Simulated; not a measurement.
# Preparing ZnO (P6_3mc) as a host crystal, part 3 of 3

Aim: the runs on the perfect crystal ZnO (P6_3mc) that a defect calculation needs first.

Plane-wave PAW DFT, r2SCAN; single point of the host's primitive cell on a dense mesh; PAW set soft_1 (the session's first sound run).

So far: Set-up; Primitive cell on a dense mesh; Self-consistent run; Defect free supercell relaxed from its symmetric sites.

## 5. Defect free supercell relaxed from displaced atoms

This step: plane-wave PAW DFT, r2SCAN; relaxation of the defect-free supercell from random displacements, a test of the host's stability; PAW set soft_1.

The input, pristine.rattled/input.yaml:

```yaml
crystal:
  lattice:
    - [9.7046864809, 0.0, 0.0]
    - [-4.8523432405, 8.4045050282, 0.0]
    - [0.0, 0.0, 10.4244170012]
  atoms:
    - { symbol: Zn, position: [0.2222222222, 0.1111111111, 0.250208758] }
    - { symbol: Zn, position: [0.1111111111, 0.2222222222, 0.000208758] }
    - { symbol: O, position: [0.2222222222, 0.1111111111, 0.439946242] }
    - { symbol: O, position: [0.1111111111, 0.2222222222, 0.189946242] }
    - { symbol: Zn, position: [0.2222222222, 0.1111111111, 0.750208758] }
    - { symbol: Zn, position: [0.1111111111, 0.2222222222, 0.500208758] }
    - { symbol: O, position: [0.2222222222, 0.1111111111, 0.939946242] }
    - { symbol: O, position: [0.1111111111, 0.2222222222, 0.689946242] }
    - { symbol: Zn, position: [0.2222222222, 0.4444444444, 0.250208758] }
    - { symbol: Zn, position: [0.1111111111, 0.5555555556, 0.000208758] }
    - { symbol: O, position: [0.2222222222, 0.4444444444, 0.439946242] }
    - { symbol: O, position: [0.1111111111, 0.5555555556, 0.189946242] }
    - { symbol: Zn, position: [0.2222222222, 0.4444444444, 0.750208758] }
    - { symbol: Zn, position: [0.1111111111, 0.5555555556, 0.500208758] }
    - { symbol: O, position: [0.2222222222, 0.4444444444, 0.939946242] }
    - { symbol: O, position: [0.1111111111, 0.5555555556, 0.689946242] }
    - { symbol: Zn, position: [0.2222222222, 0.7777777778, 0.250208758] }
    - { symbol: Zn, position: [0.1111111111, 0.8888888889, 0.000208758] }
    - { symbol: O, position: [0.2222222222, 0.7777777778, 0.439946242] }
    - { symbol: O, position: [0.1111111111, 0.8888888889, 0.189946242] }
    - { symbol: Zn, position: [0.2222222222, 0.7777777778, 0.750208758] }
    - { symbol: Zn, position: [0.1111111111, 0.8888888889, 0.500208758] }
    - { symbol: O, position: [0.2222222222, 0.7777777778, 0.939946242] }
    - { symbol: O, position: [0.1111111111, 0.8888888889, 0.689946242] }
    - { symbol: Zn, position: [0.5555555556, 0.1111111111, 0.250208758] }
    - { symbol: Zn, position: [0.4444444444, 0.2222222222, 0.000208758] }
    - { symbol: O, position: [0.5555555556, 0.1111111111, 0.439946242] }
    - { symbol: O, position: [0.4444444444, 0.2222222222, 0.189946242] }
    - { symbol: Zn, position: [0.5555555556, 0.1111111111, 0.750208758] }
    - { symbol: Zn, position: [0.4444444444, 0.2222222222, 0.500208758] }
    - { symbol: O, position: [0.5555555556, 0.1111111111, 0.939946242] }
    - { symbol: O, position: [0.4444444444, 0.2222222222, 0.689946242] }
    - { symbol: Zn, position: [0.5555555556, 0.4444444444, 0.250208758] }
    - { symbol: Zn, position: [0.4444444444, 0.5555555556, 0.000208758] }
    - { symbol: O, position: [0.5555555556, 0.4444444444, 0.439946242] }
    - { symbol: O, position: [0.4444444444, 0.5555555556, 0.189946242] }
    - { symbol: Zn, position: [0.5555555556, 0.4444444444, 0.750208758] }
    - { symbol: Zn, position: [0.4444444444, 0.5555555556, 0.500208758] }
    - { symbol: O, position: [0.5555555556, 0.4444444444, 0.939946242] }
    - { symbol: O, position: [0.4444444444, 0.5555555556, 0.689946242] }
    - { symbol: Zn, position: [0.5555555556, 0.7777777778, 0.250208758] }
    - { symbol: Zn, position: [0.4444444444, 0.8888888889, 0.000208758] }
    - { symbol: O, position: [0.5555555556, 0.7777777778, 0.439946242] }
    - { symbol: O, position: [0.4444444444, 0.8888888889, 0.189946242] }
    - { symbol: Zn, position: [0.5555555556, 0.7777777778, 0.750208758] }
    - { symbol: Zn, position: [0.4444444444, 0.8888888889, 0.500208758] }
    - { symbol: O, position: [0.5555555556, 0.7777777778, 0.939946242] }
    - { symbol: O, position: [0.4444444444, 0.8888888889, 0.689946242] }
    - { symbol: Zn, position: [0.8888888889, 0.1111111111, 0.250208758] }
    - { symbol: Zn, position: [0.7777777778, 0.2222222222, 0.000208758] }
    - { symbol: O, position: [0.8888888889, 0.1111111111, 0.439946242] }
    - { symbol: O, position: [0.7777777778, 0.2222222222, 0.189946242] }
    - { symbol: Zn, position: [0.8888888889, 0.1111111111, 0.750208758] }
    - { symbol: Zn, position: [0.7777777778, 0.2222222222, 0.500208758] }
    - { symbol: O, position: [0.8888888889, 0.1111111111, 0.939946242] }
    - { symbol: O, position: [0.7777777778, 0.2222222222, 0.689946242] }
    - { symbol: Zn, position: [0.8888888889, 0.4444444444, 0.250208758] }
    - { symbol: Zn, position: [0.7777777778, 0.5555555556, 0.000208758] }
    - { symbol: O, position: [0.8888888889, 0.4444444444, 0.439946242] }
    - { symbol: O, position: [0.7777777778, 0.5555555556, 0.189946242] }
    - { symbol: Zn, position: [0.8888888889, 0.4444444444, 0.750208758] }
    - { symbol: Zn, position: [0.7777777778, 0.5555555556, 0.500208758] }
    - { symbol: O, position: [0.8888888889, 0.4444444444, 0.939946242] }
    - { symbol: O, position: [0.7777777778, 0.5555555556, 0.689946242] }
    - { symbol: Zn, position: [0.8888888889, 0.7777777778, 0.250208758] }
    - { symbol: Zn, position: [0.7777777778, 0.8888888889, 0.000208758] }
    - { symbol: O, position: [0.8888888889, 0.7777777778, 0.439946242] }
    - { symbol: O, position: [0.7777777778, 0.8888888889, 0.189946242] }
    - { symbol: Zn, position: [0.8888888889, 0.7777777778, 0.750208758] }
    - { symbol: Zn, position: [0.7777777778, 0.8888888889, 0.500208758] }
    - { symbol: O, position: [0.8888888889, 0.7777777778, 0.939946242] }
    - { symbol: O, position: [0.7777777778, 0.8888888889, 0.689946242] }
basis:
  ecutwfc: 500
  xc_grid: 2
hamiltonian:
  xc: r2scan
  pseudopotentials: { kind: paw, paw: { folder: soft_1 } }
kpoints:
  mp_grid: { grid: [1, 1, 1], shift: [0.25, 0.25, 0.25] }
scf:
  occupations: { method: fermi_dirac, width: 0.01 }
  max_iter: 80
output:
  forces: true
relax:
  f_tol: 0.01
  max_steps: 120
  random_displacement: { amplitude: 0.08, seed: 7969 }
checkpoint:
  write: "../pristine.rattled.run"
  compress: false
  write_wavefunctions: false
  write_every: 100000
```

Command:

```
$ dft run input.yaml --threads 8 --pin off --max-ram 15073MiB --backend cpu --events-out ev --progress --plain --runs-dir out
```

Numbers of over 12 decimals in the logs are rounded to 6 here.

What it wrote:

```text
[...]
Crystal: 72 atoms, lattice volume = 850.248 Å³
Basis set: ecut = 500 eV, 21561 PW (Γ), exchange–correlation on 144×144×160 points (8 copies of the dense FFT grid, shifted against one another)
Bands: 396, of which v1, the nominal top of the filled ones, is band 324 counted from 1 (323 counted from 0)
Symmetry: 1 space group operations
k-points: 1
[...]
SCF iter   1: F=—  HF=-140232.951321 eV  |F-HF|=—  |Δ(HF+E_count)|=         —  Δρ=1.24e-1  dr2=6.83e1  dr2_τ=1.60e0  ethr=3.10e-3  ⟨swp⟩=6.0  Hψ=1695  notcnv=0  defer=4
[...]
SCF iter  11: F=-140215.382858 eV  HF=-140215.382858 eV  |F-HF|=6.36e-7  |Δ(HF+E_count)|=   6.97e-7  Δρ=1.26e-5  dr2=8.28e-7  dr2_τ=1.07e-7  ethr=3.86e-10  ⟨swp⟩=4.0  Hψ=1315  notcnv=0
SCF 1 converged in 11 iterations: F = -140215.382858 eV  dr2 = 8.28e-7
[...]
relax step   1: F+E_penalty+E_count = -140215.38285750 eV  Δ(F+E_penalty+E_count) = +0.000e0 eV  max|allowed force component| = 1.995e0 eV/Å  Δτ_max = 0.0000 Å  (11 SCF iters, dr2 threshold 2.50e-6 eV, accepted)
[...]
relax step   2: F+E_penalty+E_count = -140216.92150338 eV  Δ(F+E_penalty+E_count) = -1.539e0 eV  max|allowed force component| = 1.203e0 eV/Å  Δτ_max = 0.0516 Å  (7 SCF iters, dr2 threshold 1.00e-4 eV, accepted)
relax step   3: F+E_penalty+E_count = -140218.12620314 eV  Δ(F+E_penalty+E_count) = -1.205e0 eV  max|allowed force component| = 2.410e-2 eV/Å  Δτ_max = 0.0787 Å  (7 SCF iters, dr2 threshold 9.05e-5 eV, accepted)
relax step   4: F+E_penalty+E_count = -140218.12620775 eV  Δ(F+E_penalty+E_count) = -4.617e-6 eV  max|allowed force component| = 2.443e-2 eV/Å  Δτ_max = 0.0000 Å  (6 SCF iters, accepted)
relax step   5: F+E_penalty+E_count = -140218.12228003 eV  Δ(F+E_penalty+E_count) = +3.928e-3 eV  max|allowed force component| = 2.924e-2 eV/Å  Δτ_max = 0.0156 Å  (7 SCF iters, rejected (line search))
SCF iter   1: F=—  HF=-140218.107145 eV  |F-HF|=—  |Δ(HF+E_count)|=         —  Δρ=2.24e-3  dr2=1.89e-2  dr2_τ=9.61e-2  ethr=2.95e-5  ⟨swp⟩=4.0  Hψ=777  notcnv=0  defer=45
[...]
SCF iter   7: F=-140218.126886 eV  HF=-140218.126886 eV  |F-HF|=2.58e-8  |Δ(HF+E_count)|=   5.81e-8  Δρ=2.79e-6  dr2=4.90e-8  dr2_τ=5.71e-9  ethr=1.54e-11  ⟨swp⟩=4.0  Hψ=1314  notcnv=0
SCF 6 converged in 7 iterations: F = -140218.126886 eV  dr2 = 4.90e-8
relax step   6: F+E_penalty+E_count = -140218.12688564 eV  Δ(F+E_penalty+E_count) = -6.779e-4 eV  max|allowed force component| = 5.777e-3 eV/Å  Δτ_max = 0.0047 Å  (7 SCF iters, accepted)
[...]
SCF iter   2: F=-140218.126886 eV  HF=-140218.126886 eV  |F-HF|=1.51e-9  |Δ(HF+E_count)|=   5.24e-9  Δρ=8.38e-7  dr2=6.25e-9  dr2_τ=8.18e-10  ethr=7.54e-12  ⟨swp⟩=3.0  Hψ=1041  notcnv=0
SCF 7 converged in 2 iterations: F = -140218.126886 eV  dr2 = 6.25e-9
SCF converged after 2 iterations
Free energy (F): -140218.126886 eV
[...]
Internal energy: -140218.126886 eV  (E = F + TS)
E sigma→0 (E₀):  -140218.126886 eV
Fermi energy:    8.111556 eV
[...]
--- Forces (eV/Å), atoms counted from 1 ---
  atom   1  Zn     0.00069983     0.00160724     0.00195153
  atom   2  Zn    -0.00081809    -0.00372723     0.00254687
  atom   3  O     -0.00255688     0.00105852    -0.00044870
  atom   4  O      0.00280184     0.00107773    -0.00046735
  atom   5  Zn    -0.00138564     0.00105104     0.00412316
  atom   6  Zn     0.00167315    -0.00229310    -0.00118340
  atom   7  O     -0.00058151     0.00080286    -0.00178808
  atom   8  O      0.00075827    -0.00189167     0.00040445
  atom   9  Zn    -0.00442029     0.00112670     0.00111117
  atom  10  Zn     0.00202499    -0.00317306    -0.00228266
  atom  11  O      0.00078188    -0.00059109    -0.00183302
  atom  12  O      0.00286884    -0.00297235     0.00425401
  atom  13  Zn    -0.00207503     0.00030236     0.00145463
  atom  14  Zn    -0.00193376    -0.00090560     0.00290006
  atom  15  O     -0.00245990     0.00026631     0.00119058
  atom  16  O      0.00065141    -0.00189556    -0.00323742
  atom  17  Zn    -0.00036301     0.00108473     0.00245218
  atom  18  Zn    -0.00188599    -0.00326273     0.00080687
  atom  19  O     -0.00237470     0.00108430    -0.00278566
  atom  20  O      0.00007906    -0.00213266     0.00122018
  atom  21  Zn    -0.00344315    -0.00013578     0.00123637
  atom  22  Zn    -0.00056752    -0.00323020    -0.00014963
  atom  23  O     -0.00015768     0.00156221     0.00089849
  atom  24  O      0.00314373    -0.00029877    -0.00168406
  atom  25  Zn     0.00334080    -0.00346256     0.00611183
  atom  26  Zn     0.00291735    -0.00165966     0.00395682
  atom  27  O     -0.00202540    -0.00081738    -0.00254881
  atom  28  O     -0.00424296     0.00000749    -0.00341436
  atom  29  Zn     0.00001364    -0.00295216    -0.00019798
  atom  30  Zn     0.00077256    -0.00361147     0.00167714
  atom  31  O      0.00187496     0.00020719     0.00372898
  atom  32  O     -0.00009578     0.00224740    -0.00103163
  atom  33  Zn     0.00265184     0.00003309     0.00393068
  atom  34  Zn     0.00209721    -0.00212341     0.00222297
  atom  35  O      0.00178524     0.00379205    -0.00096476
  atom  36  O     -0.00173408     0.00190083     0.00081275
  atom  37  Zn     0.00099654    -0.00182469    -0.00152423
  atom  38  Zn    -0.00145605     0.00037669     0.00242422
  atom  39  O      0.00433801     0.00329921     0.00218636
  atom  40  O      0.00020561     0.00161308    -0.00258111
[...]
atom  61  Zn    -0.00147089     0.00078831     0.00066866
  atom  62  Zn     0.00106172    -0.00370008    -0.00282438
  atom  63  O     -0.00192284     0.00228064     0.00336807
  atom  64  O      0.00054059    -0.00116107     0.00289940
  atom  65  Zn    -0.00287817    -0.00107086    -0.00060742
  atom  66  Zn     0.00002070    -0.00191274     0.00312095
  atom  67  O      0.00076997     0.00390156     0.00190633
  atom  68  O      0.00197739     0.00022047     0.00097754
  atom  69  Zn    -0.00406650     0.00173264    -0.00273934
  atom  70  Zn     0.00074124    -0.00163898    -0.00178940
  atom  71  O      0.00052339    -0.00175671     0.00378984
  atom  72  O     -0.00036400    -0.00156801     0.00141070
  max |Σ_I F_I| component: 3.89e-2 eV/Å
--- Relaxed structure (6 steps of the walk, 5 accepted, 0 SCFs on fresh bases) ---
  F+E_penalty+E_count = -140218.12688564 eV   max|allowed force component| = 5.777e-3 eV/Å
  atoms:
    - { symbol: Zn, position: [0.223611, 0.112031, 0.249789] }
    - { symbol: Zn, position: [0.112123, 0.223711, -0.000267] }
    - { symbol: O, position: [0.223245, 0.112428, 0.439699] }
    - { symbol: O, position: [0.112479, 0.223239, 0.189652] }
    - { symbol: Zn, position: [0.223635, 0.112012, 0.749708] }
    - { symbol: Zn, position: [0.112062, 0.223649, 0.499806] }
    - { symbol: O, position: [0.223199, 0.112435, 0.939640] }
    - { symbol: O, position: [0.112483, 0.223252, 0.689689] }
    - { symbol: Zn, position: [0.223708, 0.445395, 0.249765] }
    - { symbol: Zn, position: [0.111995, 0.556956, -0.000193] }
    - { symbol: O, position: [0.223284, 0.445788, 0.439679] }
    - { symbol: O, position: [0.112402, 0.556512, 0.189668] }
    - { symbol: Zn, position: [0.223690, 0.445403, 0.749780] }
    - { symbol: Zn, position: [0.112094, 0.556919, 0.499797] }
    - { symbol: O, position: [0.223265, 0.445836, 0.939670] }
    - { symbol: O, position: [0.112495, 0.556570, 0.689711] }
    - { symbol: Zn, position: [0.223594, 0.778650, 0.249772] }
    - { symbol: Zn, position: [0.112121, 0.890329, -0.000242] }
    - { symbol: O, position: [0.223194, 0.779053, 0.439690] }
    - { symbol: O, position: [0.112505, 0.889911, 0.189653] }
    - { symbol: Zn, position: [0.223734, 0.778726, 0.749772] }
    - { symbol: Zn, position: [0.112064, 0.890292, 0.499810] }
    - { symbol: O, position: [0.223224, 0.779076, 0.939669] }
    - { symbol: O, position: [0.112446, 0.889842, 0.689706] }
    - { symbol: Zn, position: [0.556915, 0.112062, 0.249678] }
    - { symbol: Zn, position: [0.445330, 0.223591, -0.000280] }
    - { symbol: O, position: [0.556542, 0.112424, 0.439629] }
    - { symbol: O, position: [0.445781, 0.223215, 0.189660] }
    - { symbol: Zn, position: [0.556990, 0.112047, 0.749807] }
    - { symbol: Zn, position: [0.445420, 0.223645, 0.499779] }
    - { symbol: O, position: [0.556509, 0.112377, 0.939682] }
    - { symbol: O, position: [0.445805, 0.223194, 0.689689] }
    - { symbol: Zn, position: [0.556947, 0.445377, 0.249718] }
    - { symbol: Zn, position: [0.445410, 0.557032, -0.000253] }
    - { symbol: O, position: [0.556563, 0.445728, 0.439644] }
    - { symbol: O, position: [0.445842, 0.556591, 0.189655] }
    - { symbol: Zn, position: [0.556974, 0.445372, 0.749838] }
    - { symbol: Zn, position: [0.445452, 0.556924, 0.499778] }
    - { symbol: O, position: [0.556515, 0.445748, 0.939701] }
    - { symbol: O, position: [0.445826, 0.556535, 0.689694] }
    - { symbol: Zn, position: [0.557044, 0.778760, 0.249851] }
    - { symbol: Zn, position: [0.445347, 0.890177, -0.000167] }
    - { symbol: O, position: [0.556591, 0.779109, 0.439736] }
    - { symbol: O, position: [0.445782, 0.889822, 0.189707] }
    - { symbol: Zn, position: [0.557031, 0.778747, 0.749692] }
    - { symbol: Zn, position: [0.445347, 0.890271, 0.499683] }
    - { symbol: O, position: [0.556601, 0.779130, 0.939624] }
    - { symbol: O, position: [0.445825, 0.889890, 0.689628] }
    - { symbol: Zn, position: [0.890363, 0.112013, 0.249725] }
    - { symbol: Zn, position: [0.778730, 0.223584, -0.000226] }
    - { symbol: O, position: [0.889929, 0.112397, 0.439658] }
    - { symbol: O, position: [0.779094, 0.223132, 0.189667] }
    - { symbol: Zn, position: [0.890330, 0.111971, 0.749820] }
    - { symbol: Zn, position: [0.778612, 0.223448, 0.499778] }
    - { symbol: O, position: [0.889904, 0.112396, 0.939715] }
    - { symbol: O, position: [0.779126, 0.223102, 0.689665] }
    - { symbol: Zn, position: [0.890265, 0.445225, 0.249922] }
    - { symbol: Zn, position: [0.778718, 0.556827, -0.000135] }
    - { symbol: O, position: [0.889897, 0.445672, 0.439764] }
    - { symbol: O, position: [0.779157, 0.556449, 0.189701] }
    - { symbol: Zn, position: [0.890314, 0.445278, 0.749721] }
    - { symbol: Zn, position: [0.778729, 0.556927, 0.499818] }
    - { symbol: O, position: [0.889877, 0.445681, 0.939604] }
    - { symbol: O, position: [0.779111, 0.556472, 0.689670] }
    - { symbol: Zn, position: [0.890354, 0.778659, 0.249770] }
    - { symbol: Zn, position: [0.778750, 0.890241, -0.000253] }
    - { symbol: O, position: [0.889888, 0.779022, 0.439651] }
    - { symbol: O, position: [0.779143, 0.889828, 0.189658] }
    - { symbol: Zn, position: [0.890342, 0.778573, 0.749871] }
    - { symbol: Zn, position: [0.778788, 0.890274, 0.499824] }
    - { symbol: O, position: [0.889906, 0.779021, 0.939710] }
    - { symbol: O, position: [0.779229, 0.889839, 0.689695] }
```

The job ended after 2.2 min (8 threads of Arm Neoverse V1, shared host; peak memory 2.6 GiB).

Relaxation path:

| step | energy less that of the first step (eV) | largest force component (eV/Å) |
| --- | --- | --- |
| 1 | 0.0000 | 1.9954 |
| 2 | -1.5386 | 1.2032 |
| 3 | -2.7433 | 0.0241 |
| 4 | -2.7434 | 0.0244 |
| 5 | -2.7394 | 0.0292 |
| 6 | -2.7440 | 0.0058 |

Relaxation step 5 was tried and not accepted.

The relaxation ends 38 meV an atom lower than the displaced start, with a largest force component of 0.0058 eV/Å.

## 6. Summary of results

```
supercell relaxed in its symmetry less the displaced and relaxed one : 0.000 eV
energy an atom at one point at (¼, ¼, ¼) less that on the dense mesh : -0.008 eV
```

In words: Step 5: The energy fell by 2.744 eV from the randomly displaced start; against the sites as typed, Zn69 ends farthest off, by 0.01 Å, once the mean shift is taken out. The displaced cell ends within 0.01 eV of the symmetric one relaxed in its symmetry, so no lower structure shows in this supercell. All at zero temperature.

[Logs are printed without paths, hosts, clocks, repeated set-up lines and the standing remarks that a program may print on its own settings, such as how far it seeks lower states.]

[Hosts, paths, dates, database ids (printed as entryN), source tags and the programs' standing remarks are cut or masked in the printed files.]

[Runs of the host that timed out are not shown.]

[For some hosts the program warned that the k-mesh of the response run may be too coarse for force constants and the static dielectric constant; such warnings are not always shown.]

[The program warned that the k-mesh of a response run behind this text may be too coarse: force constants, and the static dielectric constant and all else formed from them, are not shown converged.]
